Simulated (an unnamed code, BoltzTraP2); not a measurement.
# NaHO: band edges, effective masses and transport, part 2 of 4

How do electrons and holes move in NaHO? Find the band edges, their curvature and the transport coefficients against doping.

unnamed code; DFT PBEsol, scalar-relativistic, plane waves, PAW.

So far, gap on the ground-state mesh (eV): step 2 (a first look on a coarse mesh) 3.20; step 3 (relaxation) 3.40; step 4 (tight relaxation) 3.40. The relaxed cell has a = 3.748, c = 7.393 Å (conventional setting).

### Step 5. Band mesh and path

Transport needs the bands over the whole zone. They are solved at fixed density on 15×15×15 points, with empty bands.

File input.yaml:

```yaml
crystal:
  lattice:
    - [1.8737503579, 1.0818101119, 2.4643238819]
    - [-1.8737503579, 1.0818101119, 2.4643238819]
    - [0.0, -2.1636207086, 2.464323669]
  atoms:
    - { symbol: Na, position: [0.0180527677, 0.0180527677, 0.0180527677] }
    - { symbol: H, position: [0.613417836, 0.613417836, 0.613417836] }
    - { symbol: O, position: [0.4817343962, 0.4817343962, 0.4817343962] }
kpoints:
  mp_grid: { grid: [9, 9, 9] }
  band_path:
    path:
      - [[0.0, 0.0, 0.0], [0.5, 0.5, 0.5], [0.70485929, 0.29514071, 0.5]]
      - [[0.5, -0.29514071, 0.29514071], [0.5, 0.0, 0.0], [0.0, 0.0, 0.0], [0.39757036, -0.39757036, 0.0]]
      - [[0.60242964, 0.0, 0.39757036], [0.5, 0.0, 0.5], [0.0, 0.0, 0.0]]
    npoints: 8
hamiltonian:
  xc: pbesol
scf:
  occupations: { method: gaussian, width: 0.01 }
  n_extra_bands: 9
output:
  eigenvalues: true
  boltztrap: { nscf_kmesh: [15, 15, 15] }
checkpoint:
  read: start.run
  write: ck
  compress: false
  write_wavefunctions: false
  write_every: 100000
```

Launch:

```
dft run input.yaml --threads 2 --pin off --max-ram 5120MiB --backend cpu --events-out ev --progress --plain --runs-dir out
```

Numbers of over 12 decimals in the logs are rounded to 6 here.

Log:

```text
Warning: checkpoint.read: basis.xc_grid differs: saved 2, current 1 (points along each axis for each point of the dense box; where the key is left out runs that use forces, runs that use the stress, dielectric runs by a finite field, finite-displacement phonons, runs of phonons.displacement_patterns under a GGA or a meta-GGA, phonons by method: dfpt, dielectric runs by the response, runs on support functions, runs on [...]
[...]
Crystal: 3 atoms, lattice volume = 29.972 Å³
Basis set: ecut = 420 eV, 603 PW (Γ)
Bands: 17, of which v1, the nominal top of the filled ones, is band 8 counted from 1 (7 counted from 0)
Symmetry: 6 space group operations
[...]
k-points: 85 of 729 (time reversal used)
[...]
SCF iter   2: F=-2053.701160 eV  HF=-2053.701160 eV  |F-HF|=7.59e-11  |Δ(HF+E_count)|=   2.32e-8  Δρ=1.25e-6  dr2=2.31e-10  ethr=2.96e-12  ⟨swp⟩=3.5  Hψ=3703  notcnv=0
SCF 1 converged in 2 iterations: F = -2053.701160 eV  dr2 = 2.31e-10
[...]
NSCF: frozen V_eff on 59 k-points
[...]
SCF converged after 2 iterations
Free energy (F): -2053.701160 eV
[...]
Internal energy: -2053.701160 eV  (E = F + TS)
E sigma→0 (E₀):  -2053.701160 eV
Fermi energy:    3.824155 eV
[...]
--- Band table (eV; the first three rows and the last of 85) ---
  k-point 0: bands = [... 4 lower, -15.0489, -1.1496, 2.1229, 2.1229, 5.5254, 15.3283, 15.3283, 15.8072, ... 5 higher]
  k-point 1: bands = [... 4 lower, -15.0002, -1.2389, 1.8308, 2.1106, 5.9710, 14.3614, 15.4783, 16.3876, ... 5 higher]
  k-point 2: bands = [... 4 lower, -14.8770, -1.4896, 1.3209, 2.0792, 6.9200, 13.1679, 15.8400, 16.8850, ... 5 higher]
  k-point 84: bands = [... 4 lower, -14.4359, -3.0599, 1.4315, 1.5157, 9.5596, 12.4647, 14.9862, 15.7232, ... 5 higher]
```

Elapsed: 7.8 s, on 2 threads of Arm Neoverse V1, shared host; peak memory 0.31 GiB; 15 s of CPU time.

Numbers from this step:

* free energy: -2053.7012 eV
* energy per atom: -684.5671 eV

The electronic bands at the labelled points (eV, zero at the Fermi level of the run; v1 is the highest filled band, c1 the lowest empty one):

```
     point     v3     v2     v1    c1
         Γ  -4.97  -1.70  -1.70  1.70
   halfway  -6.11  -2.02  -2.02  4.09
         T  -6.96  -2.31  -2.31  5.53
   halfway  -6.79  -2.48  -2.35  6.01
        H2  -6.40  -2.67  -2.53  6.65
jump to H0  -6.40  -2.67  -2.53  6.65
   halfway  -5.95  -2.92  -2.32  5.82
         L  -5.88  -3.06  -1.81  4.80
   halfway  -5.39  -2.62  -1.75  3.35
         Γ  -4.97  -1.70  -1.70  1.70
   halfway  -5.42  -2.97  -1.95  4.12
        S0  -6.16  -2.81  -2.32  6.30
jump to S2  -6.16  -2.81  -2.32  6.30
   halfway  -6.25  -2.62  -2.36  6.37
         F  -6.29  -2.54  -2.38  6.37
   halfway  -5.73  -2.28  -2.15  4.12
         Γ  -4.97  -1.70  -1.70  1.70
```

The electronic bands as a text plot (rows in eV; labels by their first letter):

```
    6.4 |             ++++++                       ++++++
    5.8 |          +++      +                    ++      +
    5.2 |       +++          ++                           +
    4.7 |      +               +++             ++
    4.1 |    ++                   ++          +            +
    3.5 |                           +        +              ++
    3.0 |   +                        ++
    2.4 |  +                           +   ++                 +
    1.8 |++                             +++                    ++
    1.3 |
    0.7 |
    0.1 |
   -0.4 |
   -1.0 |
   -1.6 |***                   ***************                ***
   -2.1 |   ***********     ***      ***  *** *****************
   -2.7 |             *******     ***        **    *******
   -3.3 |                    *****             ****
   -3.8 |
   -4.4 |
   -5.0 |**                          *********                ***
   -5.5 |  **                     ***         ***          ***
   -6.1 |    **          *********               **********
   -6.7 |      **********
         Γ         T   H|H      L        Γ        S|S F         Γ
```

On this path the gap is direct, 3.40 eV, with the valence top at Γ and the conduction bottom at Γ.

### Step 6. Effective masses

The curvature is taken from levels at small steps around each extremum, in 13 directions and at two step lengths.

input.yaml, the sections that differ from step 5:

```yaml
kpoints:
  mp_grid: { grid: [9, 9, 9] }
output:
  eigenvalues: true
  eigenstates:
    kpoints:
      - [0.0, 0.0, 0.0]
      - [0.002385733, -0.002385733, 0.0]
      - [0.001377403, 0.001377403, -0.002754807]
      - [0.003137675, 0.003137675, 0.003137674]
      - [0.002660939, -0.000712997, -0.001947943]
      - [0.000712997, -0.002660939, 0.001947943]
      - [0.003905639, 0.000531703, 0.002218671]
      - [-0.000531703, -0.003905639, -0.002218671]
      [... 98 more points cut here ...]
# crystal, hamiltonian, scf, checkpoint: as in step 5
```

Log:

```text
[...]
Crystal: 3 atoms, lattice volume = 29.972 Å³
Basis set: ecut = 420 eV, 603 PW (Γ)
Bands: 17, of which v1, the nominal top of the filled ones, is band 8 counted from 1 (7 counted from 0)
Symmetry: 6 space group operations
[...]
k-points: 85 of 729 (time reversal used)
[...]
SCF iter   2: F=-2053.701160 eV  HF=-2053.701160 eV  |F-HF|=7.59e-11  |Δ(HF+E_count)|=   2.32e-8  Δρ=1.25e-6  dr2=2.31e-10  ethr=2.96e-12  ⟨swp⟩=3.5  Hψ=3703  notcnv=0
SCF 1 converged in 2 iterations: F = -2053.701160 eV  dr2 = 2.31e-10
[...]
SCF converged after 2 iterations
Free energy (F): -2053.701160 eV
[...]
Internal energy: -2053.701160 eV  (E = F + TS)
E sigma→0 (E₀):  -2053.701160 eV
Fermi energy:    3.824155 eV
[...]
--- Band table (eV; the first three rows and the last of 85) ---
  k-point 0: bands = [... 4 lower, -15.0489, -1.1496, 2.1229, 2.1229, 5.5254, 15.3283, 15.3283, 15.8072, ... 5 higher]
  k-point 1: bands = [... 4 lower, -15.0002, -1.2389, 1.8308, 2.1106, 5.9710, 14.3614, 15.4783, 16.3876, ... 5 higher]
  k-point 2: bands = [... 4 lower, -14.8770, -1.4896, 1.3209, 2.0792, 6.9200, 13.1679, 15.8400, 16.8850, ... 5 higher]
  k-point 84: bands = [... 4 lower, -14.4359, -3.0599, 1.4315, 1.5157, 9.5596, 12.4647, 14.9862, 15.7232, ... 5 higher]
```

Wall time 3.6 s (2 threads); peak memory 0.3 GiB.

Numbers from this step:

* gap: 3.402 eV
* least direct gap at the extrema: 3.402 eV

Principal masses from central differences at 0.008 and 0.03 1/Å; none where several bands meet, where no mass tensor could be fitted or where the gap at the point is too small for a parabola. Band extrema:

```
      band  point  k1  k2  k3  valleys in the zone  degeneracy  E - E_VBM (eV)  direct gap there (eV)  m1 (m_e)  m2 (m_e)  m3 (m_e)  DOS mass of one valley (m_e)  conductivity mass (m_e)  non-parabolicity (1/eV)
conduction      Γ   0   0   0                    1           1           3.402                  3.402     0.408     0.408      0.48                         0.431                     0.43                        -
   valence      Γ   0   0   0                    1           2               0                  3.402         -         -         -                             -                        -                        -
```

Cartesian directions of the cell. Directional masses, by row:

```
      band  point  branch from the edge  offset from the edge (eV)  m along 100 (m_e)  m along 010 (m_e)  m along 001 (m_e)  m along 110 (m_e)  m along 101 (m_e)  m along 011 (m_e)  m along 111 (m_e)
conduction      Γ                     1                          0              0.408              0.408               0.48              0.408              0.441              0.441               0.43
   valence      Γ                     1                          0               5.84               5.84               3.75               5.84               5.41               2.58               12.4
   valence      Γ                     2                          0              0.562              0.562               3.75              0.562              0.949               1.18              0.718
```

Band alignment, in eV, zero at the valence-band maximum:

```
              energy (eV)
conduction Γ         3.40
   valence Γ         0.00
   valence Γ         0.00
```

The refined gap is 3.402 eV, within a few meV of the value on the ground-state mesh.

[end of part 2 of 4]

[Launcher and loader lines and one remark on files are left out of these logs.]

[Logs are printed without paths, hosts, clocks, repeated set-up lines and the standing remarks that a program may print on its own settings, such as how far it seeks lower states.]

[Hosts, paths, dates, database ids (printed as entryN), source tags and the programs' standing remarks are cut or masked in the printed files.]
